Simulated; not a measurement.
# ZnO (P6_3mc): Tl_Zn, q = +1, part 2 of 2

How does the lattice of ZnO (P6_3mc) respond to Tl_Zn at charge +1, and which states lie at the filling edge? The model is a cell of 72 host atoms with 1 Zn taken out and 1 Tl put in.

Plane-wave PAW DFT, r2SCAN; relaxation and single points of a defect supercell at fixed charge in a uniform background.

So far: The starting structure; Relaxation, r2SCAN.

**3. Single point**

Level of this step: plane-wave PAW DFT, r2SCAN; single point of a charged defect supercell on the structure relaxed with r2SCAN; PAW set soft_1.

Defect states can disperse in a cell of this size, so the energy is taken again at a 2×2×2 shifted mesh, on the relaxed structure. This run also reports how far each state near the gap is spread.

The sampling is now a 2×2×2 shifted mesh.

Contents of qp1.point/input.yaml:

```yaml
crystal:
  checkpoint: "../qp1.relax.run"
  host: checkpoint
total_charge: 1
basis:
  ecutwfc: 500
  xc_grid: 2
hamiltonian:
  xc: r2scan
  pseudopotentials: { kind: paw, paw: { folder: soft_1 } }
kpoints:
  mp_grid: { grid: [2, 2, 2], shift: [0.5, 0.5, 0.5] }
scf:
  occupations: { method: fermi_dirac, width: 0.01 }
  max_iter: 60
output:
  forces: true
  eigenvalues: true
  charged_corrections:
    epsilon: [5.3, 5.3, 5.34]
    static_epsilon: [10.07, 10.07, 10.93]
    defect_position: [0.444444, 0.555556, 0.500209]
  eigenstates: { localisation: true }
  populations: true
  band_densities: [{ bands: [v1, v1] }, { bands: [c1, c1] }]
  write_density: true
  write_potential: true
  volumetric_format: npy
checkpoint:
  read: "../qp1.relax.run"
  write: "../qp1.point.run"
  compress: false
  write_wavefunctions: false
  write_every: 100000
```

Run with:

```
$ dft run input.yaml --threads 4 --pin off --max-ram 15073MiB --backend cpu --events-out ev --progress --plain --runs-dir out
```

Numbers of over 12 decimals in the logs are rounded to 6 here.

Output:

```text
[...]
crystal.checkpoint: the structure is that of <dir>, a `relax` run, at its step 9: its result, under r2scan at a charge of 1 e; 72 atoms read, 0 with a starting moment; crystal.structure_sha256 for this input is
[...]
Crystal: 72 atoms, lattice volume = 850.248 Å³
Basis set: ecut = 500 eV, 21561 PW (Γ), exchange–correlation on 144×144×160 points (8 copies of the dense FFT grid, shifted against one another)
Bands: 396, of which v1, the nominal top of the filled ones, is band 324 counted from 1 (323 counted from 0)
Symmetry: 1 space group operations
[...]
k-points: 4 of 8 (time reversal used)
[...]
Stability of the state it starts from, as read at its close in the unpolarized treatment: not read negative (Ritz values of 1 − χ₀K, real part plus size of imaginary part, from 1.1 to 1.3, by its mixing steps under no symmetry)
[...]
SCF iter   8: F=-148357.989327 eV  HF=-148357.989327 eV  |F-HF|=1.37e-9  |Δ(HF+E_count)|=   2.09e-8  Δρ=8.36e-7  dr2=7.55e-9  dr2_τ=2.82e-10  ethr=1.54e-11  ⟨swp⟩=8.5  Hψ=9767  notcnv=0
SCF 1 converged in 8 iterations: F = -148357.989327 eV  dr2 = 7.55e-9
[...]
SCF converged after 8 iterations
Free energy (F): -148357.989327 eV
[...]
Internal energy: -148357.989327 eV  (E = F + TS)
E sigma→0 (E₀):  -148357.989327 eV
Fermi energy:    7.904287 eV
[...]
--- Forces (eV/Å), atoms counted from 1 ---
  atom   1  Zn    -0.01323832     0.00439059     0.01021443
  atom   2  Zn     0.00878443    -0.00711710     0.00877553
  [... 8 atoms left out ...]
  atom  11  O      0.00198126     0.05359278    -0.02246468
  [... 18 atoms left out ...]
  atom  30  Zn     0.00792447    -0.00561760     0.00620103
  [... 2 atoms left out ...]
  atom  33  Zn    -0.00498025     0.00280230     0.00602171
  [... 1 atom left out ...]
  atom  35  O      0.01263996    -0.00821765    -0.01304625
  atom  36  O     -0.00063970     0.00059035     0.00119236
  [... 1 atom left out ...]
  atom  38  Tl     0.01111520    -0.00709567     0.01030644
  [... 1 atom left out ...]
  atom  40  O      0.00193680    -0.00220314     0.00731766
  [... 2 atoms left out ...]
  atom  43  O     -0.04742153    -0.02741498    -0.02382649
  [... 18 atoms left out ...]
  atom  62  Zn     0.01079138    -0.00262354     0.00664261
  [... 7 atoms left out ...]
  atom  70  Zn     0.01749915     0.00036994     0.01108711
  [... 2 atoms left out ...]
  max |Σ_I F_I| component: 2.86e-2 eV/Å
[...]
F Makov-Payne    = n/a  (the rows are of the electrons' constant alone; dft place-levels tells what screens the charge)
[...]
--- Band table (eV) ---
[...]
[... further k-points left out ...]
--- Löwdin populations: 72 sites ---
  site symbol       q [e]
     0     Zn     10.5104
     1     Zn     10.5136
  [... 8 atoms left out ...]
    10      O      7.0871
  [... 18 atoms left out ...]
    29     Zn     10.5018
  [... 2 atoms left out ...]
    32     Zn     10.5026
  [... 1 atom left out ...]
    34      O      7.0897
    35      O      7.2860
  [... 1 atom left out ...]
    37     Tl     12.2102
  [... 1 atom left out ...]
    39      O      7.0933
  [... 2 atoms left out ...]
    42      O      7.0872
  [... 18 atoms left out ...]
    61     Zn     10.5018
  [... 7 atoms left out ...]
    69     Zn     10.5015
  [... 2 atoms left out ...]
  spilling = 0.008863 (of n_electrons = 648.000000)
--- Band densities, each state counted as filled ---
  window                                       electrons  max residual (eV)  cut levels
  bands: [v1, v1]                               2.000000             2.5e-9           0
  bands: [c1, c1]                               2.000000             1.0e-4           0
```

The job ended after 3 min (4 threads of Arm Neoverse V2, shared host; peak memory 7.4 GiB; 12 min of CPU time).

In the SCF lines HF is the Harris–Foulkes energy and dr2 the Hartree energy of the density residual, in eV; the loop may stop once dr2 is under the threshold and the program's other checks hold. Hψ counts applications of the Hamiltonian.

Under r2SCAN at a 2×2×2 shifted mesh the largest force component on this structure is 0.05 eV/Å.

From eigenstates.tsv, first k-point; energies on the run's zero. The participation number counts the atoms that a state is spread over, of 72; bands count from 0.

```csv
spin,band,energy (eV),occupation,participation,largest share on,share
both,318,6.679,2.00,56.5,O4,0.03
both,319,6.728,2.00,49.5,O63,0.04
both,320,6.735,2.00,55.1,O15,0.03
both,321,6.743,2.00,54.3,O31,0.04
both,322,6.880,2.00,57.0,O51,0.03
both,323,6.957,2.00,55.2,O55,0.03
both,324,9.053,0.00,11.8,Tl38,0.22
both,325,10.032,0.00,59.9,Tl38,0.05
both,326,10.631,0.00,59.4,Zn29,0.03
both,327,10.788,0.00,58.5,Zn34,0.04
both,328,11.238,0.00,56.7,O55,0.03
```

Under r2SCAN at the first k-point of a 2×2×2 shifted mesh, the highest filled state is spread over 55 of 72 atoms, and the lowest empty one, 2.10 eV above it, is spread over 12 of 72 atoms.

Valence electrons by atom (Löwdin), nearest atoms first, with the excess over far atoms of the same element, which can also hold differences between inequivalent host sites (the log counts sites from 0):

```csv
atom,distance from the centre (Å),electrons,excess
Tl38,0.02,12.210,-
O35,2.13,7.090,-0.221
O40,2.15,7.093,-0.217
O43,2.15,7.087,-0.223
O11,2.15,7.087,-0.223
O36,3.16,7.286,-0.024
Zn62,3.29,10.502,-0.012
Zn30,3.29,10.502,-0.012
```

Smooth density of the highest filled band in the ac plane at fractional y = 0.556, through the centre, with atoms of Zn and O and Tl within 0.45 Å of it.

Ten steps, logarithmic in the rise over the least value, from '_' (-0.01 × 1e-2 Å⁻³) to '@' (8.37 × 1e-2 Å⁻³), each cell a mean:
```
..--##%%++..::----..::****==..::----..--**%%++..::----
::________..::----::________..::----::________..--==--
..__________..::::..__________..::::..________..::::::
______________________________________________________
______________________________________________________
__....__....________..::..::..________..........__....
..--++++++::..____..--++**++::______..==++**++::______
..==**##**--..____..--++++==::______::==####**--..____
..::::::--::________....__....______..::--::--..______
______________________________________________________
__..::::..____________________________..::--..________
__--####==..________........__________::**##++..______
__::++++::____..______......____....__..==**==....::..
..__________......______________....____________::::::
________________________________________________......
______________________________________________________
__________________________________________________....
..::::..::..........::::..::::..............::::..::..
::++####**--......::++####**==......::++**####==......
--**%%%%##==..____::++######==..__..--**%%@@%%++::__..
::------==::..____..::::..::::______::--==::==::..____
______________________________________..______________
__..----::..________..--==::..________..----::..______
..++@@@@**::........--%%@@**::........==%%@@##--......
```
Columns run along a (9.7 Å), rows up along c (10.4 Å). Atoms in or near the plane, at fractional coordinates: Zn at (0.11, 0.00), O at (0.11, 0.19), Zn at (0.10, 0.50), O at (0.11, 0.69), Zn at (0.44, 0.00), O at (0.44, 0.20), Tl at (0.44, 0.50), O at (0.44, 0.71), Zn at (0.78, 0.00), O at (0.78, 0.19), Zn at (0.78, 0.50), O at (0.78, 0.69).

Smooth density of the lowest empty band in the ac plane at fractional y = 0.556, through the centre, with atoms of Zn and O and Tl within 0.45 Å of it.

Values in Å⁻³, 13 rows by 16 columns, each cell a mean:
```
 0.00  0.00  0.00  0.00  0.00  0.00  0.00  0.00  0.00  0.00  0.00  0.00  0.00  0.00  0.00  0.00
 0.00  0.00  0.00  0.00  0.00  0.00  0.00  0.00  0.00  0.00  0.00  0.00  0.00  0.00  0.00  0.00
 0.00  0.00  0.00  0.00  0.00  0.00  0.01  0.02  0.01  0.00  0.00  0.00  0.00  0.00  0.00  0.00
 0.00  0.01  0.01  0.00  0.00  0.00  0.05  0.13  0.01  0.00  0.00  0.00  0.01  0.00  0.00  0.00
 0.00  0.01  0.01  0.00  0.00  0.00  0.05  0.12  0.01  0.00  0.00  0.00  0.01  0.00  0.00  0.00
 0.00  0.00  0.00  0.00  0.01  0.03  0.03  0.01  0.04  0.02  0.00  0.00  0.00  0.00  0.00  0.00
 0.00  0.00  0.00  0.00  0.00  0.03  0.01 -0.03  0.03  0.01  0.00  0.00  0.01  0.00  0.00  0.00
 0.00  0.00  0.00  0.00  0.00  0.01  0.04  0.05  0.02  0.00  0.00  0.00  0.00  0.00  0.00  0.00
 0.00  0.00  0.00  0.00  0.00  0.00  0.01  0.01  0.01  0.00  0.00  0.00  0.00  0.00  0.00  0.00
 0.00  0.00  0.00  0.00  0.00  0.00  0.01  0.02  0.00  0.00  0.00  0.00  0.01  0.00  0.00  0.00
 0.00  0.01  0.01  0.00  0.00  0.00  0.01  0.02  0.00  0.00  0.00  0.00  0.02  0.00  0.00  0.00
 0.00  0.00  0.00  0.00  0.00  0.00  0.00  0.00  0.00  0.00  0.00  0.00  0.00  0.00  0.00  0.00
 0.00  0.00  0.00  0.00  0.00  0.00  0.00  0.00  0.00  0.00  0.00  0.00  0.00  0.00  0.00  0.00
```
Columns run along a (9.7 Å), rows up along c (10.4 Å). Atoms in or near the plane, at fractional coordinates: Zn at (0.11, 0.00), O at (0.11, 0.19), Zn at (0.10, 0.50), O at (0.11, 0.69), Zn at (0.44, 0.00), O at (0.44, 0.20), Tl at (0.44, 0.50), O at (0.44, 0.71), Zn at (0.78, 0.00), O at (0.78, 0.19), Zn at (0.78, 0.50), O at (0.78, 0.69).

Electrostatic potential energy in the ac plane at fractional y = 0.556, through the centre, with atoms of Zn and O and Tl within 0.45 Å of it. With pseudopotentials it is smooth inside the atoms' cores, unlike the true potential.

Ten even steps from '0' (-49 eV) to '9' (11 eV), each cell a mean:
```
840027999840027999840026999
975579999986579999985569999
999999999999999999999999999
999999999999999999999999999
999999999999999999999999999
998899888996579988998899888
973359989962248989973359988
963248999973259999962248999
996579999997789999996579999
998899999987678999998789999
852248999842236899963137999
720017999622224899840005999
830027999732225899851016999
975579999864357999986568999
999999999998889999999999999
999999999999999999999999999
999999999999999999999999999
998899988997789988998899888
973359988973248988974358988
962249999973248999973148999
986579999997689999996579999
998889999998789999998889999
963248999962147999963248999
830016999830016999830015999
```
Columns run along a (9.7 Å; values clipped at the 3rd and 97th percentile), rows up along c (10.4 Å). Atoms in or near the plane, at fractional coordinates: Zn at (0.11, 0.00), O at (0.11, 0.19), Zn at (0.10, 0.50), O at (0.11, 0.69), Zn at (0.44, 0.00), O at (0.44, 0.20), Tl at (0.44, 0.50), O at (0.44, 0.71), Zn at (0.78, 0.00), O at (0.78, 0.19), Zn at (0.78, 0.50), O at (0.78, 0.69).

From the caveats of place-levels on the r2SCAN run of this state at a 2×2×2 shifted mesh, each cut to its opening words:

- charge +1: it parts from the run at its places by a charge that spreads by about 1.6 Å along one vector (1.5 Å or more is wide), by its potential at epsilon [5.3, 5.3, [...]
- charge +1: its displacements don't fall off away from the defect: farther atoms stand 0.021 Å off the host's places

**4. Summary of results**

| Quantity | Value |
| --- | --- |
| charge | +1 |
| total moment | none, the run has no spin polarisation |
| energy gained in the first finished relaxation of this state as set up | 2.55 eV, from the randomly displaced start |
| largest displacement from the ideal sites | 0.18 Å |
| neighbours of Tl38 | O 2.14, O 2.14, O 2.14, O 2.16, O 3.15, Zn 3.29, Zn 3.29, Zn 3.29, Zn 3.29, Zn 3.30, Zn 3.31, Zn 3.31, Zn 3.31, Zn 3.31 Å |
| move of Tl38 off its site | 0.02 Å |
| highest filled state at the first k-point | spread over 55 of 72 atoms |
| lowest empty state at the first k-point | 2.10 eV above it, spread over 12 of 72 atoms |

In words: At charge +1 the cell relaxes by 2.55 eV from its start (a figure that depends in part on that start) in its first finished relaxation; after the last one (r2SCAN) atoms stand up to 0.18 Å from the ideal sites; at the first k-point the highest filled state is spread over 55 of 72 atoms and the lowest empty one lies 2.10 eV above it. place-levels (r2SCAN) holds charge +1 at 0 μB (lowest) and 2 μB (1.57 eV over the lowest), and puts (+1/0) at 1.37 eV above the valence top, with a gap of 1.23 eV. The energy fell by 2.550 eV from the randomly displaced start; against the sites as typed, O11 ends farthest off, by 0.18 Å, once the mean shift is taken out. Against a neutral run at the same places, place-levels reads the difference in charge as wide (1.63 Å where it is widest against the cell, wide from 1.46 Å); the carrier so read can be that of either run. Limits: r2SCAN makes the gap too small and tends to spread out bound carriers; spin–orbit coupling, which can matter with heavy atoms, is left out.

[Logs are printed without paths, hosts, clocks, repeated set-up lines and the standing remarks that a program may print on its own settings, such as how far it seeks lower states.]

[Hosts, paths, dates, database ids (printed as entryN), source tags and the programs' standing remarks are cut or masked in the printed files.]

[A defect's name tells the site on which it was built; relaxed atoms can leave that site.]

[For some hosts the program warned that the k-mesh of the response run may be too coarse for force constants and the static dielectric constant; such warnings are not shown here.]
